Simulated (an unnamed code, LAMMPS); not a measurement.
# Settings and their price: glassy 60P2O5-40Li2O (mol %) (162 atoms)

Density of this cell: 2.37 g/cm³. The cell holds 162 atoms: 36 P, 24 Li and 102 O. Cell: a = 12.681 Å, b = 12.681 Å, c = 12.681 Å, α = 90.0°, β = 90.0°, γ = 90.0°. 162 atoms (36 P, 24 Li, 102 O) placed at random at 2.39 g/cm³, melted at 4000 K for 10 ps at fixed volume with the Morse and Coulomb pair potential with partial charges (Pedone, Malavasi, Menziani, Cormack and Segre, J. Phys. Chem. B 110, 11780 (2006)). Quenched from 4000 K to 300 K at 500 K/ps and fixed volume, held 10 ps at zero pressure, then minimised at fixed cell.

Geometry: as built.

Reference run: Kohn-Sham DFT, PBE, PAW (set soft_2), plane waves (unnamed code), cutoff 420 eV, Γ point, fixed occupations.

- r.m.s. force component: 1.186 eV/Å
- pressure: 2.062 GPa
- gap (highest filled to lowest empty level): 1.406 eV
- SCF cycles: 10
- time: 75 s on 4 threads of Arm Neoverse V1, shared host

**Question.** The same geometry is run again with each of these changes. How far do the results move, and how long does each run take?
- cutoff 500 eV
- r2SCAN+rVV10 (500 eV)
- functional r2SCAN (500 eV)
- support functions medium
- functional PBEsol
- cutoff 300 eV

Each row is set against the plane-wave reference (Kohn-Sham DFT, PBE, PAW (set soft_2), plane waves; r.m.s. force component 1.19 eV/Å). Energies are set beside the reference only for runs with its functional, potentials and electron count. The program adds a Pulay correction for the finite basis to its stress, so pressure follows the cutoff otherwise than in a code without one. Times are for 4 threads of Arm Neoverse V1, shared host. The reference's time includes ELF and grids, which some other runs skip.

| run | Δ force, r.m.s. (meV/Å) | share of r.m.s. force (%) | Δ energy (meV/atom) | Δ pressure (GPa) | Δ gap (eV) | cycles | time | host memory (GiB) |
| --- | --- | --- | --- | --- | --- | --- | --- | --- |
| reference | - | - | - | - | - | 10 | 75 s | 3.2 |
| cutoff 500 eV | 1.13 | 0.0949 | -3.35 | 0.0229 | 0.001 | 10 | 88 s | 4.0 |
| r2SCAN+rVV10 (500 eV) | 224 | 18.9 | - | -5.77 | 0.678 | 10 | 5.5 min | 7.5 |
| functional r2SCAN (500 eV) | 242 | 20.4 | - | -5.15 | 0.669 | 10 | 3.3 min | 6.1 |
| support functions medium | 0.813 | 0.0685 | -5.03 | 0.0182 | -9.0e-4 | 14 | 4.2 min | 4.6 |
| functional PBEsol | 94.2 | 7.94 | - | -2.72 | 0.0066 | 11 | 72 s | 3.2 |
| cutoff 300 eV | 56.1 | 4.73 | 303 | 0.693 | -0.0245 | 11 | 48 s | 2.1 |

Among the changes of functional, dispersion, potentials or spin set against this reference, functional r2SCAN (500 eV) moves the forces most, by 242 meV/Å r.m.s. (20 %). Among numerical settings the force difference runs from 0.81 meV/Å (support functions medium) to 56 meV/Å (cutoff 300 eV). At 162 atoms the run with support functions medium takes roughly 3.4 times the time of plane waves (whose run also made extra analyses, so the like-for-like ratio is larger), in 14 SCF cycles against 10. In energy the support functions at preset levels lie below plane waves at 420 eV. Their grid holds more waves than that cutoff, so part of the difference is likely the reference's own basis error. 

[Hosts, paths, dates, database ids (printed as entryN), source tags and the programs' standing remarks are cut or masked in the printed files.]
